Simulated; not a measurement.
# Moving the knobs of a GW run on GaAs (F-43m)

Aim: change settings of a G0W0 run on GaAs (F-43m) and see what moves.

Program: an electronic-structure code. Level of theory: G0W0 on PBE, plane waves, PAW. Results are calculated unless marked as measured.

## (1) The structure

It takes space group F-43m (No. 216, cubic). The conventional cell has a = 5.654 Å, b = 5.654 Å, c = 5.654 Å, α = 90.00°, β = 90.00°, γ = 90.00°. Ga has 4 As at 2.45 Å nearest. Nearest to As lie 4 Ga at 2.45 Å. Farther neighbours are not listed.

Structure file:

```cif
data_structure
_symmetry_space_group_name_H-M 'F-43m'
_symmetry_Int_Tables_number 216
_cell_length_a 5.6537
_cell_length_b 5.6537
_cell_length_c 5.6537
_cell_angle_alpha 90.000
_cell_angle_beta 90.000
_cell_angle_gamma 90.000
_cell_volume 180.72
loop_
_atom_site_label
_atom_site_type_symbol
_atom_site_symmetry_multiplicity
_atom_site_Wyckoff_symbol
_atom_site_fract_x
_atom_site_fract_y
_atom_site_fract_z
_atom_site_occupancy
Ga1 Ga 4 a 0.00000 0.00000 0.00000 1
As1 As 4 d 0.25000 0.25000 0.75000 1
```

The cell and positions come from the Crystallography Open Database and are kept as given unless a step says otherwise. The default PAW set here is soft_1. Its files were made with PBE.

## (2) The base run: 6×6×6 mesh, 47 empty bands, screening to 60 eV

G0W0 replaces the xc potential by the self-energy, built once from these orbitals. Only a window of levels is corrected, while the sums run over the empty bands that the input names.

The input, input.yaml:

```yaml
crystal:
  lattice:
    - [0.0, 2.82685, 2.82685]
    - [2.82685, 0.0, 2.82685]
    - [2.82685, 2.82685, 0.0]
  atoms:
    - { symbol: Ga, position: [0.0, 0.0, 0.0] }
    - { symbol: As, position: [0.25, 0.25, 0.25] }
kpoints:
  mp_grid: { grid: [6, 6, 6] }
hamiltonian:
  xc: pbe
  pseudopotentials: { kind: paw, paw: { folder: "./paw" } }
scf:
  occupations: { method: fixed }
gw:
  n_empty_bands: 47
  ecut_chi: 60
  qp_bands: [v2, c2]
  qp_kpoints: band_edges
  screening: { model: contour_deformation }
```

Started as:

```console
$ dft run input.yaml --threads 3 --pin off --max-ram 92160MiB --backend cuda --events-out ev --progress --plain --runs-dir out --devices 1 --max-vram 13GiB
```

Numbers of over 12 decimals in the logs are rounded to 6 here.

Log:

```text
GPUs: using 1 of 1 available (devices: 1).
Engine: dft, x86_64-unknown-linux-gnu
Pseudopotentials: kind: paw
Pseudopotential: Ga, paw, valence charge 13, recommended cutoff 420 eV (normal), <dir>
Pseudopotential: As, paw, valence charge 15, recommended cutoff 420 eV (normal), <dir>
Functional definition: PBE
  parameter kappa = 0.804
  parameter beta = 0.066725
  exchange = pbe_x(kappa = kappa, mu = beta*pi^2/3)
  correlation = pbe_c(beta = beta)
device memory: the entry about to start is reckoned to put 0.5 GiB on a device that reports 77.3 GiB free (of which the cap on the GPU budget leaves the run 13.0 GiB)
GPU FFT provider: cuFFT
GPU libraries: cuBLAS 13.8.2, cuFFT 12.4.0, cuSOLVER 12.3.4
Crystal: 2 atoms, lattice volume = 45.179 Å³
Basis set: ecut = 420 eV, 893 PW (Γ)
Bands: 18, of which v1, the nominal top of the filled ones, is band 14 counted from 1 (13 counted from 0)
Symmetry: 24 space group operations
Space group: F-43m (ITA 216), of the structure as read, at distance tolerance 3.6e-5 Å
k-points: 16 of 216 (time reversal used)
Non-local potential: Ga, projectors of the file, l = 0: 2, l = 1: 2, l = 2: 3, l = 3: 1
Non-local potential: As, projectors of the file, l = 0: 2, l = 1: 2, l = 2: 3, l = 3: 1
PAW form: soft (Blöchl's): semilocal exchange-correlation on the pseudo side does not see the compensation charge
PAW one-centre angular grid: Ga, 590 points (default); XC on 64 Gauss nodes
PAW one-centre angular grid: As, 590 points (default); XC on 64 Gauss nodes
Initial density: superposition of atomic densities (chi_scale 0.1, normalization cell, long waves kept (reshape's long-wave potential 0.00 eV rms))
Initial wavefunctions: pseudopotential atomic-orbital guess
GPU buffer pool allocated for 19683 grid points (all kernels)
GPU transforms: local potential and band sums: pruned to the plane-wave sphere, on 25×27×27
Functional: x = pbe(κ = 0.804, μ = 0.219515), c = pbe(β = 0.066725)
SCF iter   1: F=—  HF=-8639.912317 eV  |F-HF|=—  |Δ(HF+E_count)|=         —  Δρ=4.43e-2  dr2=4.96e-1  ethr=3.10e-3  ⟨swp⟩=4.5  Hψ=1239  notcnv=0  defer=24
preconditioner: auto → none  [insulator: Δε(μ)=0.521 eV  Ē_g=15.728 eV  n_scr=14 (ndim 8)  ℏωp=23.4 eV  f_vac=0.001  ε∞_Penn≈3.2]
SCF iter   2: F=—  HF=-8639.839416 eV  |F-HF|=—  |Δ(HF+E_count)|=   7.29e-2  Δρ=1.89e-2  dr2=9.00e-2  ethr=1.77e-3  ⟨swp⟩=2.0  Hψ=454  notcnv=0  defer=26
SCF iter   3: F=—  HF=-8639.834101 eV  |F-HF|=—  |Δ(HF+E_count)|=   5.31e-3  Δρ=6.13e-3  dr2=9.70e-3  ethr=3.22e-4  ⟨swp⟩=2.1  Hψ=475  notcnv=0  defer=26
SCF iter   4: F=—  HF=-8639.826188 eV  |F-HF|=—  |Δ(HF+E_count)|=   7.91e-3  Δρ=9.50e-4  dr2=1.37e-4  ethr=3.46e-5  ⟨swp⟩=2.2  Hψ=475  notcnv=0  defer=27
[...]
E_hartree    = 2132.557420
  E_xc         = -133.989272
  E_vxc        = -130.083911  (∫ρ·V_xc dr)
  E_paw        = -4005.022870  (= ΣΔE_a)
  E_vpaw       = -519.429843  (= ΣTr[D̂ρ^β])
  E_aug_tail   = -0.000239  (compensation charges beyond the density's cutoff)
  E_ewald      = -2698.727786
  E_smearing   = -0.000000  (= −TS)
  E_closure    = 0.000000  (closes the sum)
  Σ components = -8639.826293   (vs F -8639.826293, Δ=0.00e0)
--- Band table (eV; the first three rows and the last of 16) ---
  k-point 0: bands = [... 10 lower, -4.7939, 7.9331, 7.9331, 7.9331, 8.4491, 11.6676, 11.6676, 11.6676]
  k-point 1: bands = [... 10 lower, -4.4733, 5.2230, 7.5527, 7.5527, 9.5664, 12.2146, 12.2146, 12.6171]
  k-point 2: bands = [... 10 lower, -3.6463, 2.5585, 7.0068, 7.0068, 9.1504, 12.6339, 12.6339, 15.1832]
  k-point 15: bands = [... 10 lower, -2.2491, 1.2558, 4.5909, 4.7343, 11.2099, 11.3881, 15.0493, 15.3507]
--- G₀W₀: contour deformation, 7 samples at zero and on the imaginary axis and 2 off it, 216 q-points, 47 empty bands' worth ---
  eigenvalues of the whole cell's RPA ε∞ on this k-mesh (on a slab, of 1 + 4πα/V) = 49.9960, 49.9960, 49.9960; static W/v taken at q = 0 is 0.020002
  gw.qp_kpoints: band_edges: 9 of 16 stored k-points solved, in 2 passes; an edge of the gap read off the rows below is read off those points alone
    valence top: of the k-points left out ik 8 came nearest to being solved in a further pass, in band 14 (counted from 1, as in the quasiparticle table): it holds the edge there only if its correction is more favourable than any solved in that band by at least 0.527 eV; those differ by 0.161 eV
    conduction bottom: of the k-points left out ik 11 came nearest to being solved in a further pass, in band 15 (counted from 1, as in the quasiparticle table): it holds the edge there only if its correction is more favourable than any solved in that band by at least 1.047 eV; those differ by 0.679 eV
  `?` marks the rows in doubt; gw_qp.tsv's column doubts and the gw_qp event give each row's grounds
    ik  band        ε_KS         Σx   Σc(E_QP)       V_xc       Z   E_QP_lin       E_QP  E_QP is
     0    13      7.9331   -16.8657     1.4058   -15.3218  0.7513     7.7941     7.7950  root
     0    14      7.9331   -16.8657     1.4058   -15.3218  0.7513     7.7941     7.7950  root
     0    15      8.4491   -12.0394    -3.3120   -16.0455  0.7613     9.1878     9.1432  root ?
     0    16     11.6676    -7.8370    -4.0482   -12.1900  0.7454    11.9787    11.9724  root
     1    13      7.5527   -16.5279     1.4885   -14.8767  0.7488     7.3888     7.3901  root
     1    14      7.5527   -16.5279     1.4885   -14.8767  0.7488     7.3888     7.3901  root
     1    15      9.5664   -10.4272    -3.4683   -14.3934  0.7573    10.0978    10.0643  root
     1    16     12.2146    -7.9984    -4.2039   -12.5239  0.7397    12.5435    12.5362  root
     2    13      7.0068   -16.3217     1.6975   -14.4264  0.7442     6.8069     6.8091  root
[...]
12    13      5.2564   -15.6704     2.3522   -13.0194  0.7214     4.9512     4.9576  root
    12    14      5.2564   -15.6704     2.3522   -13.0194  0.7214     4.9512     4.9576  root
    12    15      9.3994    -6.8910    -3.5591   -10.4650  0.7672     9.4144     9.4144  root
    12    16      9.5941    -8.1810    -3.5439   -11.9072  0.7617     9.7781     9.7763  root
[key lines of the parts left out:]
SCF converged after 7 iterations
Free energy (F): -8639.826293 eV
Fermi energy:    7.933069 eV
```

Run time: 21 s. Hardware: 1 × NVIDIA H100 80GB HBM3 (shared by 6 runs) with 3 threads of AMD EPYC 7R13 (Zen 3), shared host; peak memory 1 GiB; 7 s of CPU time.

Reading the cycles: dr2 is the Hartree energy of the density residual (eV), the measure of convergence; HF is the Harris–Foulkes estimate of the energy, which meets the free energy F at convergence.

Numbers from this step:

* bands summed: 61
* RPA ε∞ on this mesh (eigenvalues): 50.00, 50.00, 50.00
* plane waves in the screening matrix: 59
* q-points in the mesh: 216
* G0W0 gap on the mesh: 1.348 eV
* k of the valence top: 0, 0, 0
* k of the conduction bottom: 0, 0, 0
* starting gap on the mesh: 0.5160 eV
* Z at the valence top: 0.7513
* Z at the conduction bottom: 0.7613
* least direct G0W0 gap on the computed points: 1.348 eV

The gap on the mesh goes from 0.52 eV to 1.35 eV, a correction of +0.83 eV. The program marks an edge row as in doubt. Between the two edge states, bare exchange in place of the xc potential would open the gap by 5.55 eV, and correlation takes back 4.72 eV.

## (3) Variant: fewer bands

Edit input.yaml of step 2 so:

```diff
@@ -9,3 +9,3 @@
 kpoints:
-  mp_grid: { grid: [6, 6, 6] }
+  mp_grid: { grid: [4, 4, 4] }
 hamiltonian:
@@ -16,3 +16,3 @@
 gw:
-  n_empty_bands: 47
+  n_empty_bands: 34
   ecut_chi: 60
```

Log:

```text
GPUs: using 1 of 1 available (devices: 1).
[...]
GPU FFT provider: cuFFT
GPU libraries: cuBLAS 13.8.2, cuFFT 12.4.0, cuSOLVER 12.3.4
Crystal: 2 atoms, lattice volume = 45.179 Å³
Basis set: ecut = 420 eV, 893 PW (Γ)
Bands: 18, of which v1, the nominal top of the filled ones, is band 14 counted from 1 (13 counted from 0)
Symmetry: 24 space group operations
[...]
k-points: 8 of 64 (time reversal used)
[...]
GPU buffer pool allocated for 19683 grid points (all kernels)
[...]
SCF iter   1: F=—  HF=-8639.764876 eV  |F-HF|=—  |Δ(HF+E_count)|=         —  Δρ=4.60e-2  dr2=5.43e-1  ethr=3.10e-3  ⟨swp⟩=4.5  Hψ=622  notcnv=0  defer=10
[...]
SCF iter   7: F=-8639.673071 eV  HF=-8639.673071 eV  |F-HF|=6.45e-8  |Δ(HF+E_count)|=   4.22e-7  Δρ=1.14e-5  dr2=4.49e-8  ethr=3.57e-10  ⟨swp⟩=4.0  Hψ=685  notcnv=0
SCF 1 converged in 7 iterations: F = -8639.673071 eV  dr2 = 4.49e-8
[...]
NSCF: frozen V_eff on 8 k-points
[...]
G₀W₀ screening: q 1/8
[... further progress lines ...]
[...]
SCF converged after 7 iterations
Free energy (F): -8639.673071 eV
[...]
Internal energy: -8639.673071 eV  (E = F + TS)
E sigma→0 (E₀):  -8639.673071 eV
Fermi energy:    7.972274 eV
[...]
--- Band table (eV; the first three rows and the last of 8) ---
  k-point 0: bands = [... 10 lower, -4.7569, 7.9723, 7.9723, 7.9723, 8.4793, 11.6785, 11.6785, 11.6785]
  k-point 1: bands = [... 10 lower, -4.0637, 3.8250, 7.2901, 7.2901, 9.4073, 12.5477, 12.5477, 13.9238]
  k-point 2: bands = [... 10 lower, -2.9882, 1.3203, 6.8251, 6.8251, 8.9575, 12.5878, 12.5878, 15.7167]
  k-point 7: bands = [... 10 lower, -2.1869, 1.3227, 4.4292, 4.6184, 12.5822, 12.6837, 13.3590, 14.0055]
[...]
bands read: the sum over 48 bands ends inside a degenerate multiplet in 3 slots, whose members it reads at an even weight; the widest, k=0: bands 47 to 49 (counted from 1) at 2/3 each
[...]
0    13      7.9723   -17.1616     1.8001   -15.3223  0.7599     7.9330     7.9330  root
     0    14      7.9723   -17.1616     1.8001   -15.3223  0.7599     7.9330     7.9330  root
     0    15      8.4793   -11.6241    -3.6007   -16.0509  0.7673     9.3472     9.3053  root
     0    16     11.6785    -7.7325    -4.0543   -12.1841  0.7539    12.0814    12.0759  root
     1    13      7.2901   -16.6131     1.9229   -14.6082  0.7552     7.2078     7.2080  root
     1    14      7.2901   -16.6131     1.9229   -14.6082  0.7552     7.2078     7.2080  root
     1    15      9.4073    -9.5859    -3.6613   -13.8137  0.7662     9.9885     9.9738  root
     1    16     12.5477    -7.8020    -4.2726   -12.4777  0.7515    12.9574    12.9508  root
[...]
6    13      5.2848   -15.7949     2.5742   -13.0122  0.7288     5.0744     5.0763  root
     6    14      5.2848   -15.7949     2.5742   -13.0122  0.7288     5.0744     5.0763  root
     6    15      9.4175    -6.7456    -3.6311   -10.4445  0.7757     9.4854     9.4852  root
     6    16      9.6179    -8.0198    -3.6089   -11.8818  0.7703     9.8732     9.8709  root
```

Wall time 17 s (1 × NVIDIA H100 80GB HBM3 (shared by 6 runs) with 3 threads); peak memory 1 GiB; 4.2 s of CPU time.

Against the base:

```
    setting   base  variant
       mesh  6×6×6    4×4×4
empty bands     47       34
```

```
                                    quantity  variant   base
                    starting gap on the mesh    0.507  0.516
                        G0W0 gap on the mesh    1.372  1.348
least direct G0W0 gap on the computed points    1.372  1.348
                        Z at the valence top    0.760  0.751
                  Z at the conduction bottom    0.767  0.761
```

## (4) Outcome

- base: 1.35 eV, 21 s
- fewer bands: 1.37 eV, 17 s

Fewer bands: the gap moves by +0.02 eV; such settings are too crude to quote. The variant differs from the base in mesh and empty bands together, so the change can't be laid to one of them. All runs here use a coarse mesh and modest cutoffs; they test settings and are not final values. The 6×6×6 mesh is coarse for this cell (its supercell is 24 Å along the shortest edge). The RPA ε∞ on it, from the PBE start, is 50.00; such meshes misread the long-range screening, most where the gap is narrow. The RPA ε∞ on this mesh reaches over 25; with a narrow direct gap a coarse mesh can overstate it, and the correction is then too small. The many-body steps are scalar-relativistic: spin-orbit coupling is not in them. The program marks a band-edge row as in doubt, so the gap is less sure than its digits.

[Paths, hosts, dates, memory and timing lines, banners, echoed tables and standing remarks are left out of the program output.]

[Logs are printed without paths, hosts, clocks, repeated set-up lines and the standing remarks that a program may print on its own settings, such as how far it seeks lower states.]

[Runs of the session that timed out or met a known fault of the program may be left out.]

[Cells called generated may have been cut or substituted from an entry of the Crystallography Open Database or the Materials Project.]

[Hosts, paths, dates, database ids (printed as entryN), source tags and the programs' standing remarks are cut or masked in the printed files.]
